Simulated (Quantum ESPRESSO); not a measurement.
# BP (F-43m): third-order response

Which lines does BP (F-43m) show in Raman and infrared spectra?

Calculated with Quantum ESPRESSO 8.0 development, patched; DFT LDA, scalar-relativistic, plane waves, PseudoDojo norm-conserving pseudopotentials.

Experimental background.

“Thermal expansion coefficients of high thermal conducting BAs and BP materials” (2019, arxiv:1906.04101) reports for BP, zinc blende, by single-crystal XRD (Mo K-alpha) (metal-flux-grown single crystal, 100 K): lattice constant a (cubic a at 100 K) 4.5383 ± 0.0008 Å.

“Boron phosphide under pressure: in situ study by Raman scattering and X-ray diffraction” (2015, arxiv:1505.05714) reports for BP, zinc blende, by Raman scattering, 514.5 nm, backscattering (synthetic BP; powder or crystal not specified, 300 K): Raman mode (TO at Gamma (T2), ambient spectrum) 794 cm⁻¹ [very weak band; the pressure fit in the same paper quotes about 797 cm-1].

**1. The structure**

The structure is cubic, space group F-43m (No. 216). Conventional cell: a = 4.538 Å, b = 4.538 Å, c = 4.538 Å, α = 90.00°, β = 90.00°, γ = 90.00°. B has 4 P at 1.97 Å nearest. Nearest to P lie 4 B at 1.97 Å. Farther neighbours are not listed.

As a file:

```cif
data_structure
_symmetry_space_group_name_H-M 'P 1'
_symmetry_Int_Tables_number 1
_cell_length_a 3.2089
_cell_length_b 3.2089
_cell_length_c 3.2089
_cell_angle_alpha 60.000
_cell_angle_beta 60.000
_cell_angle_gamma 60.000
_cell_volume 23.36
loop_
_atom_site_label
_atom_site_type_symbol
_atom_site_fract_x
_atom_site_fract_y
_atom_site_fract_z
_atom_site_occupancy
B1 B 0.00000 0.00000 0.00000 1
P2 P 0.25000 0.25000 0.25000 1
```

**2. A probe with smearing**

Before anything dear is run, a loose run with smearing shows whether this is a metal and how far the cell is from rest.

probe.in reads:

```
&CONTROL
  calculation = 'scf'
  prefix      = 'x'
  outdir      = './tmp'
  pseudo_dir  = './pseudo'
  tprnfor     = .true.
  tstress     = .true.
  verbosity   = 'high'
/
&SYSTEM
  ibrav       = 2
  celldm(1)   = 8.57557715
  nat         = 2
  ntyp        = 2
  ecutwfc     = 76.0
  occupations = 'smearing'
  smearing    = 'gaussian'
  degauss     = 0.01
/
&ELECTRONS
  conv_thr         = 1.0d-07
  mixing_beta      = 0.7
  electron_maxstep = 100
/
ATOMIC_SPECIES
 B      10.8100  B.upf
 P      30.9738  P.upf
ATOMIC_POSITIONS crystal
 B      0.000000000   0.000000000   0.000000000
 P      0.250000000   0.250000000   0.250000000
K_POINTS automatic
 6 6 6 0 0 0
```

Run with:

```
> OMP_NUM_THREADS=1 mpirun -n 4 pw.x -nk 4 -in probe.in > probe.out
```

Log:

```text
[banners, grids, parts of the stress and lines that vanish by symmetry left out]
Program PWSCF v.8.0dev
     bravais-lattice index     =            2
     lattice parameter (alat)  =       8.5756  a.u.
[...]
kinetic-energy cutoff     =      76.0000  Ry
     charge density cutoff     =     304.0000  Ry
     scf convergence threshold =      1.0E-07
[...]
Exchange-correlation= SLA-PW-NOGX-NOGC
                           (   1   4   0   0   0   0   0)
[...]
24 Sym. Ops. (no inversion) found
[...]
(     0          1          0      )
                  (     0          0          1      )
[...]
(  0.0000000  1.0000000  0.0000000 )
                  (  0.0000000  0.0000000  1.0000000 )
[...]
(     1          0         -1      )
                  (     0          0         -1      )
[...]
(  0.0000000  1.0000000  0.0000000 )
[...]
(    -1          0          1      )
                  (    -1          0          0      )
[...]
(  0.0000000  0.0000000  1.0000000 )
                  (  0.0000000 -1.0000000  0.0000000 )
[...]
number of k points=    16  Gaussian smearing, width (Ry)=  0.0100
[...]
End of self-consistent calculation
[...]
the Fermi energy is     9.6465 ev
!    total energy              =     -19.88979683 Ry
[...]
convergence has been achieved in   6 iterations
[...]
atom    1 type  1   force =    -0.00000000    0.00000000   -0.00000000
     atom    2 type  2   force =     0.00000000    0.00000000   -0.00000000
[...]
Total force =     0.000000     Total SCF correction =     0.000000
[...]
total   stress  (Ry/bohr**3)                   (kbar)     P=      -54.66
[...]
XML data file, charge density, pseudopotentials, collected wavefunctions

   JOB DONE.
```

The job ended after 5 s (4 MPI ranks of AMD EPYC (Zen 3), shared host; 15 s of CPU time).

This step gave:

```yaml
volume_per_atom: 11.68 Å³
pressure: -5.466 GPa
gap_on_the_k_mesh: 1.315 eV
```

A gap of 1.3 eV opens on this mesh, so the crystal is taken as an insulator; the start stands at -5.5 GPa.

**3. Relaxation**

The relaxation runs at a cutoff a fifth above that of the response, since stress converges more slowly with the basis than frequencies do. Forces and stress are brought to rest with tight thresholds.

relax.in reads:

```
&CONTROL
  calculation   = 'vc-relax'
  prefix        = 'x'
  outdir        = './tmp'
  pseudo_dir    = './pseudo'
  tprnfor       = .true.
  tstress       = .true.
  forc_conv_thr = 2.0d-05
  etot_conv_thr = 1.0d-07
  nstep         = 40
/
&SYSTEM
  ibrav       = 2
  celldm(1)   = 8.57557715
  nat         = 2
  ntyp        = 2
  ecutwfc     = 91
  occupations = 'fixed'
  nbnd        = 6
/
&ELECTRONS
  conv_thr         = 1.0d-11
  mixing_beta      = 0.7
  electron_maxstep = 100
/
&IONS
/
&CELL
  press_conv_thr = 0.2
/
ATOMIC_SPECIES
 B      10.8100  B.upf
 P      30.9738  P.upf
ATOMIC_POSITIONS crystal
 B      0.000000000   0.000000000   0.000000000
 P      0.250000000   0.250000000   0.250000000
K_POINTS automatic
 10 10 10 0 0 0
```

Run with:

```
> OMP_NUM_THREADS=1 mpirun -n 4 pw.x -nk 4 -in relax.in > relax.out
```

Log:

```text
[banners, grids, parts of the stress and lines that vanish by symmetry left out]
[banner, memory and clock lines left out]
Program PWSCF v.8.0dev

[...]
kinetic-energy cutoff     =      91.0000  Ry
     charge density cutoff     =     364.0000  Ry
     scf convergence threshold =      1.0E-11
[...]
energy convergence thresh.=      1.0E-07
     force convergence thresh. =      2.0E-05
     press convergence thresh. =      2.0E-01
     Exchange-correlation= SLA-PW-NOGX-NOGC
                           (   1   4   0   0   0   0   0)
[...]
24 Sym. Ops. (no inversion) found
[...]
number of k points=    47
[...]
End of self-consistent calculation
[...]
highest occupied, lowest unoccupied level (ev):     9.0221   10.2231
!    total energy              =     -19.89111650 Ry
[...]
convergence has been achieved in   8 iterations
[...]
atom    1 type  1   force =     0.00000000    0.00000000    0.00000000
     atom    2 type  2   force =     0.00000000    0.00000000    0.00000000
     Total force =     0.000000     Total SCF correction =     0.000000
[...]
total   stress  (Ry/bohr**3)                   (kbar)     P=      -55.52
[...]
number of bfgs steps    =   0
[...]
CELL_PARAMETERS (alat=  8.57557715)
[...]
ATOMIC_POSITIONS (crystal)
B                0.0000000000        0.0000000000        0.0000000000
P                0.2500000000        0.2500000000        0.2500000000
[...]
New effective cutoffs (rho, wfc):  369.84   92.72
[...]
End of self-consistent calculation
[...]
highest occupied, lowest unoccupied level (ev):     9.4090   10.5783
!    total energy              =     -19.89210706 Ry
[...]
convergence has been achieved in   7 iterations
[...]
atom    1 type  1   force =    -0.00000000    0.00000000   -0.00000000
     atom    2 type  2   force =     0.00000000    0.00000000    0.00000000
     Total force =     0.000000     Total SCF correction =     0.000000
[...]
total   stress  (Ry/bohr**3)                   (kbar)     P=       -9.36
[...]
number of bfgs steps    =   1
[...]
CELL_PARAMETERS (alat=  8.57557715)
[...]
ATOMIC_POSITIONS (crystal)
B               -0.0000000000       -0.0000000000        0.0000000000
P                0.2500000000        0.2500000000        0.2500000000
[...]
New effective cutoffs (rho, wfc):  371.24   93.07
[...]
End of self-consistent calculation
[...]
highest occupied, lowest unoccupied level (ev):     9.4870   10.6499
!    total energy              =     -19.89213340 Ry
[...]
convergence has been achieved in   9 iterations
[...]
atom    1 type  1   force =     0.00000000   -0.00000000    0.00000000
     atom    2 type  2   force =     0.00000000    0.00000000   -0.00000000
     Total force =     0.000000     Total SCF correction =     0.000000
[...]
total   stress  (Ry/bohr**3)                   (kbar)     P=        0.45
[...]
number of bfgs steps    =   2
[...]
CELL_PARAMETERS (alat=  8.57557715)
[...]
ATOMIC_POSITIONS (crystal)
B                0.0000000000       -0.0000000000       -0.0000000000
P                0.2500000000        0.2500000000        0.2500000000
[...]
New effective cutoffs (rho, wfc):  371.17   93.06
[...]
End of self-consistent calculation
[...]
highest occupied, lowest unoccupied level (ev):     9.4834   10.6466
!    total energy              =     -19.89213346 Ry
[...]
convergence has been achieved in   6 iterations
[...]
atom    1 type  1   force =     0.00000000    0.00000000   -0.00000000
     atom    2 type  2   force =     0.00000000    0.00000000   -0.00000000
     Total force =     0.000000     Total SCF correction =     0.000000
[...]
total   stress  (Ry/bohr**3)                   (kbar)     P=       -0.00
[...]
bfgs converged in   4 scf cycles and   3 bfgs steps
[...]
End of BFGS Geometry Optimization
     Final enthalpy           =     -19.8921334575 Ry
     File ./tmp/x.bfgs deleted, as requested
[...]
CELL_PARAMETERS (alat=  8.57557715)
[...]
ATOMIC_POSITIONS (crystal)
B                0.0000000000       -0.0000000000       -0.0000000000
P                0.2500000000        0.2500000000        0.2500000000
[...]
Final scf calculation at the relaxed structure.
[...]
kinetic-energy cutoff     =      91.0000  Ry
     charge density cutoff     =     364.0000  Ry
     scf convergence threshold =      1.0E-13
[...]
press convergence thresh. =      2.0E-01
     Exchange-correlation= SLA-PW-NOGX-NOGC
                           (   1   4   0   0   0   0   0)
[...]
24 Sym. Ops. (no inversion) found
[...]
number of k points=    47
[...]
End of self-consistent calculation
[...]
highest occupied, lowest unoccupied level (ev):     9.4834   10.6466
!    total energy              =     -19.89213128 Ry
[...]
convergence has been achieved in  11 iterations
[...]
atom    1 type  1   force =     0.00000000    0.00000000   -0.00000000
     atom    2 type  2   force =     0.00000000    0.00000000   -0.00000000
     Total force =     0.000000     Total SCF correction =     0.000000
[...]
total   stress  (Ry/bohr**3)                   (kbar)     P=       -0.01
[...]
XML data file, charge density, pseudopotentials, collected wavefunctions
```

Wall time 42 s (4 MPI ranks); 2.6 min of CPU time.

Relaxation path:

```tsv
step	energy less that of the first step (eV)	largest force (eV/Å)	pressure (GPa)	volume (Å³)
1	0.0000	0.0000	-5.55	23.36
2	-0.0135	0.0000	-0.94	22.71
3	-0.0138	0.0000	0.04	22.58
4	-0.0138	0.0000	0.00	22.59
5	-0.0138	0.0000	0.00	22.59
```

```tsv
conventional cell, symmetrised	before	after	change
a (Å)	4.538	4.487	-1.1 %
b (Å)	4.538	4.487	-1.1 %
c (Å)	4.538	4.487	-1.1 %
volume (Å³/atom)	11.68	11.29	-3.3 %
```

Final coordinates:

```
B P
1.0
    -2.24355    0.00000    2.24355
     0.00000    2.24355    2.24355
    -2.24355    2.24355    0.00000
B P
1 1
Direct
  0.00000 0.00000 0.00000
  0.25000 0.25000 0.25000
```

The last row of the table of steps is pw.x's closing run on a basis chosen anew for the final cell, so its energy can jump.

Read from the output:

| Quantity | Value |
| --- | --- |
| volume per atom | 11.29 Å³ |
| pressure | -0.001 GPa |
| gap on the k-mesh | 1.163 eV |

The volume changes by -3.3 % from the cell with which this run began.

**4. Self-consistent run for the response**

The response is built on this ground state, so it is converged far tighter than an energy would need. With a gap, occupations are fixed, which also allows the response to an electric field.

scf.in reads:

```
&CONTROL
  calculation = 'scf'
  prefix      = 'x'
  outdir      = './tmp'
  pseudo_dir  = './pseudo'
  tprnfor     = .true.
  tstress     = .true.
/
&SYSTEM
  ibrav       = 2
  celldm(1)   = 8.47937681
  nat         = 2
  ntyp        = 2
  ecutwfc     = 76.0
  occupations = 'fixed'
  nbnd        = 6
/
&ELECTRONS
  conv_thr         = 1.0d-12
  mixing_beta      = 0.7
  electron_maxstep = 100
/
ATOMIC_SPECIES
 B      10.8100  B.upf
 P      30.9738  P.upf
ATOMIC_POSITIONS crystal
 B      0.000000000   0.000000000   0.000000000
 P      0.250000000   0.250000000   0.250000000
K_POINTS automatic
 12 12 12 0 0 0
```

Run with:

```
> OMP_NUM_THREADS=1 mpirun -n 4 pw.x -nk 4 -in scf.in > scf.out
```

Log:

```text
[banners, grids, parts of the stress and lines that vanish by symmetry left out]
[banner, memory and clock lines left out]
Program PWSCF v.8.0dev

[...]
kinetic-energy cutoff     =      76.0000  Ry
     charge density cutoff     =     304.0000  Ry
     scf convergence threshold =      1.0E-12
[...]
Exchange-correlation= SLA-PW-NOGX-NOGC
                           (   1   4   0   0   0   0   0)
[...]
24 Sym. Ops. (no inversion) found
[...]
number of k points=    72
[...]
c_bands:  1 eigenvalues not converged
     c_bands: 2 eigenvalues not converged on the other pools
[...]
c_bands: 2 eigenvalues not converged on the other pools
[...]
End of self-consistent calculation
[...]
highest occupied, lowest unoccupied level (ev):     9.4834   10.6406
!    total energy              =     -19.89209623 Ry
[...]
convergence has been achieved in  10 iterations
[...]
atom    1 type  1   force =     0.00000000    0.00000000    0.00000000
     atom    2 type  2   force =     0.00000000    0.00000000    0.00000000
     Total force =     0.000000     Total SCF correction =     0.000000
[...]
total   stress  (Ry/bohr**3)                   (kbar)     P=       -0.46
[...]
XML data file, charge density, pseudopotentials, collected wavefunctions
```

Wall time 13 s (4 MPI ranks).

This step gave:

```
pressure          : -0.04600 GPa
gap on the k-mesh : 1.157 eV
```

The cell stands at -0.046 GPa, close enough for phonons.

(Continued in part 2 of 3.)

[Host names and launcher messages were left out of these logs when they were recorded.]

[Logs are printed without paths, hosts, clocks, repeated set-up lines and the standing remarks that a program may print on its own settings, such as how far it seeks lower states.]

[Hosts, paths, dates, database ids (printed as entryN), source tags and the programs' standing remarks are cut or masked in the printed files.]
